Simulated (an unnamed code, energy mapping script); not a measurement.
# EuS: energy mapping under PBE+U+J (7 eV, J 1 eV), part 2 of 2

Wanted: the magnetic order of EuS, its couplings and an estimate of its ordering temperature, by PBE+U+J (7 eV, J 1 eV).

PBE with U = 7 eV, J = 1 eV on Eu f, ortho-atomic projectors; plane waves, U on orthogonalised atomic orbitals unless named otherwise, collinear spin, no spin–orbit coupling.

So far. Step 10 (Uncompensated ++− start in cell D (6 atoms)): The run ends ferrimagnetic, 5.31 meV a magnetic atom above the parallel order of its cell. Step 11 (Run 9 (parallel; cell E, 6 atoms)): The run ends ferromagnetic. For each magnetic atom its energy differs from the parallel run of the first cell by -0.12 meV, an error that one common reference would have brought in.

The database entry behind the starting cell differs from later determinations by our own check (0.1 to 0.3 % short, probably kX units), so it need not match the best structure at ambient conditions.

## (12) Order 10: uncompensated ++−, cell E of 6 atoms

This order reverses 5.33 of the 12 neighbours at 4.21 Å, 1.33 of the 6 neighbours at 5.96 Å and 16 of the 24 neighbours at 7.30 Å, counted for an average magnetic atom.

Input file input.yaml:

```yaml
crystal:
  lattice:
    - [0.0, 2.9785, 2.9785]
    - [0.0, 2.9785, -2.9785]
    - [-8.9355, -2.9785, 0.0]
  atoms:
    - { symbol: Eu, position: [0.0, 0.0, 0.0], spin: 7.0 }
    - { symbol: Eu, position: [0.333333333, 0.333333333, 0.666666667], spin: 7.0 }
    - { symbol: Eu, position: [0.666666667, 0.666666667, 0.333333333], spin: -7.0 }
    - { symbol: S, position: [0.833333333, 0.833333333, 0.666666667] }
    - { symbol: S, position: [0.166666667, 0.166666667, 0.333333333] }
    - { symbol: S, position: [0.5, 0.5, 0.0] }
magnetization:
  spin_polarized: true
kpoints:
  mp_grid: { grid: [6, 6, 6] }
hamiltonian:
  xc: pbe
  hubbard:
    sites:
      - { species: Eu, l: f, u: 7.0, j: 1.0 }
      - { site: 0, l: f, u: 7.0, j: 1.0, starting_ns: [{ spin: up, occupation_matrix: eu1_major }, { spin: down, occupation_matrix: eu1_minor }] }
      - { site: 1, l: f, u: 7.0, j: 1.0, starting_ns: [{ spin: up, occupation_matrix: eu1_major }, { spin: down, occupation_matrix: eu1_minor }] }
      - { site: 2, l: f, u: 7.0, j: 1.0, starting_ns: [{ spin: up, occupation_matrix: eu1_minor }, { spin: down, occupation_matrix: eu1_major }] }
    projectors: ortho-atomic
    occupation_matrices:
      eu1_major:
        matrix:
          - [0.992, 0.0, 0.0, 0.0, 0.0, 0.0, 0.0]
          - [0.0, 0.994, 0.0, 0.0, 0.0, 0.001, 0.0]
          - [0.0, 0.0, 0.994, 0.0, 0.0, 0.0, -0.001]
          - [0.0, 0.0, 0.0, 0.995, 0.0, 0.0, 0.0]
          - [0.0, 0.0, 0.0, 0.0, 0.995, 0.0, 0.0]
          - [0.0, 0.001, 0.0, 0.0, 0.0, 0.993, 0.0]
          - [0.0, 0.0, -0.001, 0.0, 0.0, 0.0, 0.993]
      eu1_minor:
        matrix:
          - [0.003, 0.0, 0.0, 0.0, 0.0, 0.0, 0.0]
          - [0.0, 0.002, 0.0, 0.0, 0.0, -0.001, 0.0]
          - [0.0, 0.0, 0.002, 0.0, 0.0, 0.0, 0.001]
          - [0.0, 0.0, 0.0, 0.001, 0.0, 0.0, 0.0]
          - [0.0, 0.0, 0.0, 0.0, 0.001, 0.0, 0.0]
          - [0.0, -0.001, 0.0, 0.0, 0.0, 0.002, 0.0]
          - [0.0, 0.0, 0.001, 0.0, 0.0, 0.0, 0.002]
scf:
  occupations: { method: fermi_dirac, width: 0.05 }
output:
  eigenvalues: true
```

The run is started by

```sh
dft run input.yaml --threads 4 --pin off --max-ram 8192MiB --backend cpu --events-out ev --progress --plain --runs-dir out
```

Run time: 17 s. Hardware: 4 threads of Arm Neoverse V2, shared host; peak memory 1 GiB; 65 s of CPU time.

The run ends ferrimagnetic, 4.38 meV a magnetic atom above the parallel order of its cell.

## (13) The fit

Each energy difference is a sum of couplings weighted by the pairs that the order reverses. A few near shells are fitted to the differences by least squares. Energies are those extrapolated to zero occupation width, not the free energies F.

Energies from the parallel order of the same cell:

```
                      order  atoms  energy (meV a magnetic atom)  moments (μB)  moments kept as typed  opposed neighbours at 4.21, 5.96, 7.30 Å
         parallel in cell A      4                          0.00          6.87                    yes                                   0, 0, 0
   compensated +− in cell A      4                          6.78          6.87                    yes                                  8, 0, 16
         parallel in cell B      4                          0.00          6.87                    yes                                   0, 0, 0
   compensated +− in cell B      4                          4.12          6.88                    yes                                  6, 6, 12
         parallel in cell C      6                          0.00          6.87                    yes                                   0, 0, 0
uncompensated ++− in cell C      6                          2.79          6.87                    yes                                  4, 4, 12
         parallel in cell D      6                          0.00          6.87                    yes                                   0, 0, 0
uncompensated ++− in cell D      6                          5.31          6.87                    yes                             6.67, 2.67, 8
         parallel in cell E      6                          0.00          6.87                    yes                                   0, 0, 0
uncompensated ++− in cell E      6                          4.38          6.87                    yes                            5.33, 1.33, 16
```

The Heisenberg fit (each pair counts twice, positive J is ferromagnetic):

```csv
pair,distance (Å),neighbours,J (meV)
Eu–Eu,4.21,12,0.426
Eu–Eu,5.96,6,-0.0800
Eu–Eu,7.30,24,2.5e-4
```

Adding the shell at 8.42 Å gives 0.42, -0.081, -1.2e-4 and 0.0067 meV and a mean-field temperature of 36.2 K.

In mean field these couplings order at 35.9 K, at q = 0 (the pattern repeats with the chemical cell).

## (14) Finite temperature

Mean field ignores fluctuations and overstates the ordering temperature, so the model is also sampled. The heat capacity peaks where order sets in.

Classical unit spins with these couplings on 8×8×8 copies of a cell that holds the lowest order (512 spins), heat-bath sweeps, cooled from random directions, 1009 sweeps to settle and 3027 measured at each temperature, averaged over 4 runs.

| T (K) | order along the lowest pattern | net moment | heat capacity (k_B a spin) |
| --- | --- | --- | --- |
| 4.31 | 0.95 | 0.95 | 1.04 |
| 7.37 | 0.91 | 0.91 | 1.07 |
| 12.0 | 0.84 | 0.84 | 1.19 |
| 15.0 | 0.79 | 0.79 | 1.25 |
| 18.1 | 0.73 | 0.73 | 1.40 |
| 22.7 | 0.61 | 0.61 | 1.75 |
| 25.7 | 0.49 | 0.49 | 2.07 |
| 28.8 | 0.28 | 0.28 | 1.66 |
| 31.9 | 0.16 | 0.16 | 0.72 |
| 36.4 | 0.11 | 0.11 | 0.37 |
| 39.5 | 0.09 | 0.09 | 0.28 |

The smoothed heat capacity peaks at 26.2 K.

## (15) Against another level

The first set of orders, under PBE+U (6 eV), took 12 min of CPU time summed over its finished orders (seed run apart), these 12 min.

```csv
quantity,this set,first set
"J at 4.21 Å, meV",0.426,0.426
"J at 5.96 Å, meV",-0.0800,-0.0800
"J at 7.30 Å, meV",2.5e-4,2.3e-4
"ordering temperature, mean field, K",35.9,35.9
"heat-capacity peak, Monte Carlo, K",26.2,26.2
```

The leading coupling stays at 0.426 meV, as the two sets treat the shell nearly alike.

## (16) Outcome

| Property | Result |
| --- | --- |
| lowest order tried | parallel |
| largest fitted value, Eu–Eu at 4.21 Å | 0.426 meV |
| ordering temperature, mean field | 35.9 K |
| heat-capacity peak, Monte Carlo | 26.2 K |

**Reading.** Of the orders tried, EuS prefers parallel moments under PBE+U+J (7 eV, J 1 eV), and the heat capacity of the fitted model peaks near 26 K (Monte Carlo, classical spins). The coupling at 4.21 Å is 1.0 times that of the first set, at 0.93 times the CPU time. The largest fitted coupling is the Eu–Eu pair at 4.21 Å, ferromagnetic at 0.43 meV, across a ligand at about 90°. The orders also reverse pairs at 8.42 Å, which are not fitted, so the fitted values hold their part too. With 5 differences for 3 couplings the fit misses by 0.052 meV at most, a small part of the spread. Moments change by under 0.1 % against the parallel run of the same cell, so their size stays put. Monte Carlo puts the peak at 0.73 of the mean-field temperature, since mean field leaves out fluctuations. In tests on simple cubic and body-centred models such peaks lay 5 to 6 % under the bulk value. The parallel order holds 7 μB a magnetic atom, spin 3.5; the common factor (S+1)/S would raise the classical 26.2 K to 33.7 K, a correction that often overshoots. The classical value and the one scaled by (S+1)/S differ by a factor of 1.3, so closeness of either to the measured temperature is partly a matter of convention.

Computed beside measured:

| quantity | measured | PBE+U+J (7 eV, J 1 eV), Monte Carlo | PBE+U+J (7 eV, J 1 eV), Monte Carlo × (S+1)/S |
| --- | --- | --- | --- |
| ordering temperature (spin model) (K) | 16.6 | 26.2 (+57.8 %) | 33.7 (+102.9 %) |

Measured values from arxiv:0809.2529 (2008).

**Verdict.** The ordering temperature is off by +57.8 % at PBE+U+J (7 eV, J 1 eV), Monte Carlo: a clear miss. No cell relaxation is part of this session.

[Logs and program files are shortened in this print: banners, set-up blocks, solver, clock and traceback lines can be left out without a mark of their own.]

[Logs are printed without paths, hosts, clocks, repeated set-up lines and the standing remarks that a program may print on its own settings, such as how far it seeks lower states.]

[Hosts, paths, dates, database ids (printed as entryN), source tags and the programs' standing remarks are cut or masked in the printed files.]

[Where a cell is said to come from a database of computed structures, the database is the Materials Project.]
